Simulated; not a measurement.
# V3Ga: parallel and opposed starts

A self-consistent run ends on one state, which hangs on the start. Several orders of V3Ga are therefore started and their energies compared.

Calculated with an electronic-structure code; PBEsol; plane-wave spin-polarised DFT, collinear, default PAW files, self-consistent single point.

### 1. The structure

The structure is cubic, space group Pm-3n (No. 223). The conventional cell has a = 4.764 Å, b = 4.764 Å, c = 4.764 Å, α = 90.00°, β = 90.00°, γ = 90.00°. Nearest to V lie 2 V at 2.38 Å and 4 Ga at 2.66 Å. Nearest to Ga lie 12 V at 2.66 Å. Farther neighbours are not listed.

Coordinates:

```cif
data_structure
_symmetry_space_group_name_H-M 'P 1'
_symmetry_Int_Tables_number 1
_cell_length_a 4.7643
_cell_length_b 4.7643
_cell_length_c 4.7643
_cell_angle_alpha 90.000
_cell_angle_beta 90.000
_cell_angle_gamma 90.000
_cell_volume 108.14
loop_
_atom_site_label
_atom_site_type_symbol
_atom_site_fract_x
_atom_site_fract_y
_atom_site_fract_z
_atom_site_occupancy
V1 V 0.50000 0.25000 0.00000 1
V2 V 0.50000 0.75000 0.00000 1
V3 V 0.25000 0.00000 0.50000 1
V4 V 0.75000 0.00000 0.50000 1
V5 V 0.00000 0.50000 0.25000 1
V6 V 0.00000 0.50000 0.75000 1
Ga7 Ga 0.50000 0.50000 0.50000 1
Ga8 Ga 0.00000 0.00000 0.00000 1
```

### 2. Start 1: ferro ++++++

A self-consistent run from these starting moments shows which magnetic state they lead to.

All moments start parallel, the simplest order.

File input.yaml:

```yaml
crystal:
  lattice:
    - [4.7643048467, 0.0, 0.0]
    - [0.0, 4.7643048467, 0.0]
    - [0.0, 0.0, 4.7643048467]
  atoms:
    - { symbol: V, position: [0.5, 0.25, 0.0], spin: 1.5 }
    - { symbol: V, position: [0.5, 0.75, 0.0], spin: 1.5 }
    - { symbol: V, position: [0.25, 0.0, 0.5], spin: 1.5 }
    - { symbol: V, position: [0.75, 0.0, 0.5], spin: 1.5 }
    - { symbol: V, position: [0.0, 0.5, 0.25], spin: 1.5 }
    - { symbol: V, position: [0.0, 0.5, 0.75], spin: 1.5 }
    - { symbol: Ga, position: [0.5, 0.5, 0.5] }
    - { symbol: Ga, position: [0.0, 0.0, 0.0] }
magnetization:
  spin_polarized: true
kpoints:
  mp_grid: { grid: [8, 8, 8] }
hamiltonian:
  xc: pbesol
scf:
  occupations: { method: fermi_dirac, width: 0.05 }
checkpoint:
  write: ground.run
  compress: false
  write_wavefunctions: false
  write_every: 100000
```

On the command line:

```console
dft run input.yaml --threads 4 --pin off --max-ram 8192MiB --backend cpu --events-out ev --progress --plain --runs-dir out
```

Numbers of over 12 decimals in the logs are rounded to 6 here.

The program printed:

```text
Engine: dft, aarch64-unknown-linux-gnu
Pseudopotentials: kind: paw
Pseudopotential: V, paw, valence charge 13, recommended cutoff 420 eV (normal), V.paw
Pseudopotential: Ga, paw, valence charge 13, recommended cutoff 420 eV (normal), Ga.paw
Functional definition: PBEsol
  exchange = pbesol_x
  correlation = pbesol_c
Crystal: 8 atoms, lattice volume = 108.143 Å³
Basis set: ecut = 420 eV, 2103 PW (Γ)
Bands: 68, of which v1, the nominal top of the filled ones, is band 52 counted from 1 (51 counted from 0)
Symmetry: 48 space group operations
Space group: Pm-3n (ITA 223), of the structure as read, at distance tolerance 4.8e-5 Å
Magnetic group: BNS 223.104 (UNI 1606), of the structure as read, at distance tolerance 4.8e-5 Å
k-points: 35 of 512
Non-local potential: V, projectors of the file, l = 0: 3, l = 1: 2, l = 2: 3, l = 3: 1
Non-local potential: Ga, projectors of the file, l = 0: 2, l = 1: 2, l = 2: 3, l = 3: 1
PAW form: soft (Blöchl's): semilocal exchange-correlation on the pseudo side does not see the compensation charge
PAW frozen core: V, regenerated for the run's functional, and the local potential with it (the file was generated under x = pbe(κ = 0.804, μ = 0.219515), c = pbe(β = 0.066725))
PAW frozen core: Ga, regenerated for the run's functional, and the local potential with it (the file was generated under x = pbe(κ = 0.804, μ = 0.219515), c = pbe(β = 0.066725))
PAW one-centre angular grid: V, 590 points (default); XC on 64 Gauss nodes
PAW one-centre angular grid: Ga, 590 points (default); XC on 64 Gauss nodes
Initial density: superposition of atomic densities (chi_scale 0.1, normalization cell)
Starting moments: Σ|m| = 9 μB on 6 of 8 sites
Initial wavefunctions: pseudopotential atomic-orbital guess
Functional: x = pbesol(κ = 0.804, μ = 0.123457), c = pbesol(β = 0.046)
SCF iter   1: F=—  HF=-24802.863623 eV  |F-HF|=—  |Δ(HF+E_count)|=         —  Δρ=1.08e-1 (↑1.08e-1 ↓4.92e-2)  dr2=6.48e0  dr2_m=5.24e0  M=2.177 μB ∫|m|=2.404 μB  β_m=0.30  ethr=3.10e-3  ⟨swp⟩=5.6  Hψ=15039  notcnv=0
Mixer restart at iter 1: flushing history
preconditioner: auto → Kerker (q_TF=auto, 2.711 Å⁻¹)  [metal: Δε(μ)=0.005 eV  Ē_g=8.775 eV  σ=0.050 eV  W_gap=0.03  n_scr=32 (ndim 8)  ℏωp=26.7 eV  f_vac=0.000  D(μ)=10.61/eV (n_scr^D=146)]
spin=Collinear: Kerker preconditioning applied to the charge; magnetization (m = ρ↑ − ρ↓) channel mixes plain (no charge-response kernel on spin).
SCF iter   2: F=—  HF=-24799.271331 eV  |F-HF|=—  |Δ(HF+E_count)|=    3.59e0  Δρ=6.68e-2 (↑6.68e-2 ↓4.02e-2)  dr2=2.09e0  dr2_m=2.49e0  M=2.320 μB ∫|m|=2.482 μB  β_m=0.55  ethr=3.10e-3  ⟨swp⟩=2.8  Hψ=9012  notcnv=0  defer=452
SCF iter   3: F=—  HF=-24799.543487 eV  |F-HF|=—  |Δ(HF+E_count)|=   2.72e-1  Δρ=1.76e-2 (↑1.21e-2 ↓1.76e-2)  dr2=3.13e-1  dr2_m=1.77e-1  M=2.104 μB ∫|m|=2.151 μB  β_m=0.72  ethr=2.01e-3  ⟨swp⟩=2.1  Hψ=6639  notcnv=0  defer=452
SCF iter   4: F=—  HF=-24799.816612 eV  |F-HF|=—  |Δ(HF+E_count)|=   2.73e-1  Δρ=5.03e-3 (↑5.03e-3 ↓4.95e-3)  dr2=2.35e-2  dr2_m=1.14e-2  M=1.588 μB ∫|m|=1.603 μB  β_m=0.64  ethr=3.01e-4  ⟨swp⟩=2.4  Hψ=7914  notcnv=0  defer=412
SCF iter   5: F=—  HF=-24799.779786 eV  |F-HF|=—  |Δ(HF+E_count)|=   3.68e-2  Δρ=2.38e-3 (↑1.97e-3 ↓2.38e-3)  dr2=6.72e-3  dr2_m=3.52e-3  M=1.404 μB ∫|m|=1.415 μB  β_m=0.73  ethr=2.26e-5  ⟨swp⟩=2.1  Hψ=7857  notcnv=0  defer=387
SCF iter   6: F=—  HF=-24799.789887 eV  |F-HF|=—  |Δ(HF+E_count)|=   1.01e-2  Δρ=2.10e-3 (↑2.10e-3 ↓1.07e-3)  dr2=2.36e-3  dr2_m=2.02e-3  M=1.181 μB ∫|m|=1.188 μB  β_m=0.86  ethr=6.46e-6  ⟨swp⟩=2.0  Hψ=7453  notcnv=0  defer=387
SCF iter   7: F=—  HF=-24799.795513 eV  |F-HF|=—  |Δ(HF+E_count)|=   5.63e-3  Δρ=1.18e-3 (↑1.18e-3 ↓1.03e-3)  dr2=1.27e-4  dr2_m=1.19e-3  M=1.000 μB ∫|m|=1.006 μB  β_m=0.93  ethr=2.27e-6  ⟨swp⟩=3.0  Hψ=8306  notcnv=0  defer=387
SCF iter   8: F=—  HF=-24799.796234 eV  |F-HF|=—  |Δ(HF+E_count)|=   7.22e-4  Δρ=6.07e-4 (↑4.84e-4 ↓6.07e-4)  dr2=1.22e-4  dr2_m=2.73e-4  M=0.701 μB ∫|m|=0.704 μB  β_m=0.97  ethr=1.22e-7  ⟨swp⟩=2.0  Hψ=8566  notcnv=0  defer=387
SCF iter   9: F=—  HF=-24799.796704 eV  |F-HF|=—  |Δ(HF+E_count)|=   4.70e-4  Δρ=2.93e-4 (↑2.93e-4 ↓1.57e-4)  dr2=8.99e-5  dr2_m=2.91e-5  M=0.293 μB ∫|m|=0.294 μB  β_m=0.98  ethr=1.17e-7  ⟨swp⟩=2.1  Hψ=8572  notcnv=0  defer=387
SCF iter  10: F=—  HF=-24799.796725 eV  |F-HF|=—  |Δ(HF+E_count)|=   2.06e-5  Δρ=1.98e-4 (↑1.58e-4 ↓1.98e-4)  dr2=2.67e-6  dr2_m=3.10e-5  M=0.257 μB ∫|m|=0.258 μB  β_m=0.99  ethr=8.64e-8  ⟨swp⟩=2.0  Hψ=7814  notcnv=0  defer=387
SCF iter  11: F=—  HF=-24799.796779 eV  |F-HF|=—  |Δ(HF+E_count)|=   5.42e-5  Δρ=7.09e-5 (↑6.72e-5 ↓7.09e-5)  dr2=2.31e-7  dr2_m=4.62e-6  M=0.107 μB ∫|m|=0.108 μB  β_m=1.00  ethr=2.57e-9  ⟨swp⟩=3.0  Hψ=9764  notcnv=0  defer=387
SCF iter  12: F=—  HF=-24799.796790 eV  |F-HF|=—  |Δ(HF+E_count)|=   1.12e-5  Δρ=1.33e-5 (↑6.22e-6 ↓1.33e-5)  dr2=6.14e-8  dr2_m=7.28e-8  M=0.016 μB ∫|m|=0.016 μB  β_m=1.00  ethr=2.23e-10  ⟨swp⟩=3.0  Hψ=9938  notcnv=0  defer=387
SCF iter  13: F=—  HF=-24799.796791 eV  |F-HF|=—  |Δ(HF+E_count)|=   2.71e-7  Δρ=3.20e-6 (↑1.59e-6 ↓3.20e-6)  dr2=1.55e-8  dr2_m=1.90e-9  M=-0.003 μB ∫|m|=0.003 μB  β_m=1.00  ethr=5.90e-11  ⟨swp⟩=3.0  Hψ=9653  notcnv=0  defer=387
SCF iter  14: F=—  HF=-24799.796791 eV  |F-HF|=—  |Δ(HF+E_count)|=   7.37e-9  Δρ=4.43e-7 (↑4.43e-7 ↓2.76e-7)  dr2=4.49e-10  dr2_m=1.60e-11  M=0.000 μB ∫|m|=0.000 μB  β_m=1.00  ethr=1.49e-11  ⟨swp⟩=2.0  Hψ=8541  notcnv=0  defer=387
SCF iter  15: F=-24799.796791 eV  HF=-24799.796791 eV  |F-HF|=8.73e-11  |Δ(HF+E_count)|=  3.64e-11  Δρ=1.31e-7 (↑1.31e-7 ↓1.19e-7)  dr2=5.27e-11  dr2_m=3.57e-13  M=0.000 μB ∫|m|=0.000 μB  ethr=1.00e-12  ⟨swp⟩=1.0  Hψ=11713  notcnv=0
SCF 1 converged in 15 iterations: F = -24799.796791 eV  dr2 = 5.27e-11
  greatest PAW one-centre occupation: 1.000 electrons in one spin orbital (limit 2), on the V atom at site 5 (counted from 0), in its partial waves of l = 0
WARN: the starting moments were not kept: the SCF closed with an absolute magnetisation of 4.0e-5 μB, where they sum to 9 μB in size (6 sites). That is at most 0.1 of that sum. Measured as dr2_m measures the in/out step, that magnetisation stands 1.3e-10 eV from none, at or under the dr2_threshold of 1.0e-7 eV: it is no larger than a step whose dr2_m would equal this threshold. The system may hold no moment; this SCF [...]
SCF converged after 15 iterations
Magnetization: 0.0000 μB (52.0000 up, 52.0000 down)
Absolute magnetization: 0.0000 μB (∫|ρ↑−ρ↓|, with the PAW one-centre terms)
Spin contamination: 0.0000 ħ² per cell (⟨S²⟩ above its minimum at these occupations)
Per-site moments (μB) at R_I (Å): [(4.722466525358344e-6, 0.982638), (4.722466525464666e-6, 0.982638), (4.72246652556371e-6, 0.982638), (4.722466525510903e-6, 0.982638), (4.7224665255097975e-6, 0.982638), (4.722466525544224e-6, 0.982638), (1.3208177142647306e-7, 1.098623), (1.3208177175244533e-7, 1.098623)]
Free energy (F): -24799.796791 eV
Harris-Foulkes:  -24799.796791 eV  (|F-HF|=8.73e-11)
Internal energy: -24799.666887 eV  (E = F + TS)
E sigma→0 (E₀):  -24799.731839 eV
Entropy (-TS):   -0.129904 eV (-16.238 meV/atom)
Fermi energy:    15.812987 eV
--- Per-component energies (eV) ---
  E_band       = -830.875247
  E_kinetic    = 2255.172624
  E_local      = -8509.455790  (includes V_loc(G=0)·N_el)
  E_nonlocal   = 584.372183
  E_hartree    = 3974.006432
  E_xc         = -918.248490
  E_vxc        = -1110.955802  (∫ρ·V_xc dr)
  E_paw        = -10412.577128  (= ΣΔE_a)
  E_vpaw       = -1998.023083  (= ΣTr[D̂ρ^β])
  E_aug_tail   = 0.001396  (compensation charges beyond the density's cutoff)
  E_ewald      = -11775.562144
  E_core_change = 2.624030  (= ΣΔE_core)
  E_smearing   = -0.129904  (= −TS)
  E_closure    = 0.000000  (closes the sum)
  Σ components = -24799.796791   (vs F -24799.796791, Δ=0.00e0)
```

The job ended after 16 s (4 threads of Arm Neoverse V1, shared host; peak memory 0.77 GiB).

Reading the cycles: dr2 is the Hartree energy of the density residual (eV), the measure of convergence; HF is the Harris–Foulkes estimate of the energy, which meets the free energy F at convergence.

The site moment vanishes on all atoms.

The run ends non-magnetic by the rule used here (no moment over 0.15 μB; the largest is 0.000).

### 3. Run 2 (antiferro +−+−+−)

Now an order with opposed moments, at the same cutoff and smearing.

input.yaml, the sections that differ from step 2:

```yaml
crystal:
  lattice:
    - [4.7643048467, 0.0, 0.0]
    - [0.0, 4.7643048467, 0.0]
    - [0.0, 0.0, 4.7643048467]
  atoms:
    - { symbol: V, position: [0.5, 0.25, 0.0], spin: 1.5 }
    - { symbol: V, position: [0.5, 0.75, 0.0], spin: -1.5 }
    - { symbol: V, position: [0.25, 0.0, 0.5], spin: 1.5 }
    - { symbol: V, position: [0.75, 0.0, 0.5], spin: -1.5 }
    - { symbol: V, position: [0.0, 0.5, 0.25], spin: 1.5 }
    - { symbol: V, position: [0.0, 0.5, 0.75], spin: -1.5 }
    - { symbol: Ga, position: [0.5, 0.5, 0.5] }
    - { symbol: Ga, position: [0.0, 0.0, 0.0] }
# magnetization, kpoints, hamiltonian, scf, checkpoint: as in step 2
```

The program printed:

```text
[...]
Crystal: 8 atoms, lattice volume = 108.143 Å³
Basis set: ecut = 420 eV, 2103 PW (Γ)
Bands: 68, of which v1, the nominal top of the filled ones, is band 52 counted from 1 (51 counted from 0)
Symmetry: 6 space group operations
[...]
k-points: 65 of 512 (time reversal used)
[...]
Starting moments: Σ|m| = 9 μB on 6 of 8 sites
Starting magnetic order: antiferromagnet; an inversion exchanges its spin sublattices: spin-degenerate at every k-point
[...]
SCF iter   1: F=—  HF=-24803.390503 eV  |F-HF|=—  |Δ(HF+E_count)|=         —  Δρ=8.93e-2 (↑8.93e-2 ↓8.93e-2)  dr2=6.82e0  dr2_m=6.12e0  M=0.000 μB ∫|m|=1.626 μB  β_m=0.30  ethr=3.10e-3  ⟨swp⟩=5.3  Hψ=27143  notcnv=0  defer=80
[...]
SCF iter  12: F=-24799.796791 eV  HF=-24799.796791 eV  |F-HF|=1.47e-9  |Δ(HF+E_count)|=  7.60e-10  Δρ=7.20e-7 (↑6.96e-7 ↓7.20e-7)  dr2=1.74e-9  dr2_m=9.56e-12  M=0.000 μB ∫|m|=0.000 μB  ethr=2.61e-12  ⟨swp⟩=1.0  Hψ=24404  notcnv=0
SCF 1 converged in 12 iterations: F = -24799.796791 eV  dr2 = 1.74e-9
[...]
SCF converged after 12 iterations
Magnetization: 0.0000 μB (52.0000 up, 52.0000 down)
Absolute magnetization: 0.0000 μB (∫|ρ↑−ρ↓|, with the PAW one-centre terms)
[...]
Per-site moments (μB) at R_I (Å): [(-4.89061730616584e-6, 0.982638), (5.6253555036158425e-6, 0.982638), (-4.8906173062687865e-6, 0.982638), (5.625355503581657e-6, 0.982638), (-4.8906173063162365e-6, 0.982638), (5.625355503633484e-6, 0.982638), (9.722594312798696e-9, 1.098623), (9.722594430442067e-9, 1.098623)]
Free energy (F): -24799.796791 eV
[...]
Internal energy: -24799.666887 eV  (E = F + TS)
E sigma→0 (E₀):  -24799.731839 eV
Entropy (-TS):   -0.129904 eV (-16.238 meV/atom)
Fermi energy:    15.812975 eV
[...]
--- Band table (eV; the first three rows and the last of 130) ---
  k-point 0 ↑: bands = [... 48 lower, 14.8777, 15.4582, 15.4582, 15.4582, 15.7834, 15.7834, 17.6520, 17.6520, ... 12 higher]
  k-point 1 ↑: bands = [... 48 lower, 14.9102, 15.4532, 15.4958, 15.4958, 15.8115, 15.8245, 17.5808, 17.6238, ... 12 higher]
  k-point 2 ↑: bands = [... 48 lower, 15.0009, 15.4296, 15.5189, 15.5189, 15.8313, 15.8795, 17.2925, 17.5742, ... 12 higher]
  k-point 64 ↓: bands = [... 48 lower, 15.9422, 15.9422, 15.9422, 15.9422, 15.9422, 15.9422, 16.0453, 16.0453, ... 12 higher]
```

Wall time 2.5 min (4 threads); peak memory 1.2 GiB; 9.8 min of CPU time.

The site moment vanishes on all atoms.

The run ends non-magnetic by the rule used here (no moment over 0.15 μB; the largest is 0.000).

### 4. Results

```
lowest state found        : non-magnetic
starts that kept a moment : 0 of 2
```

None of the 2 starts keeps a moment, so these runs find no magnetism at this level; orders in larger cells may still exist. The runs' energies spread over under 0.001 meV an atom.

To bear in mind: Only free energies at a smearing of 0.05 eV are compared; with states at the Fermi level the differences shift at zero width. Only the starts of this study were tried; further patterns, canted and longer-period orders are not in the ranking. The cell is a computed entry of a database, at its computed volume; whether it is the phase that this substance takes at low temperature was not checked, so the results belong to this structure alone.

[Logs and program files are shortened in this print: banners, set-up blocks, solver, clock and traceback lines can be left out without a mark of their own.]

[Logs are printed without paths, hosts, clocks, repeated set-up lines and the standing remarks that a program may print on its own settings, such as how far it seeks lower states.]

[Hosts, paths, dates, database ids (printed as entryN), source tags and the programs' standing remarks are cut or masked in the printed files.]

[Where a cell is said to come from a database of computed structures, the database is the Materials Project.]
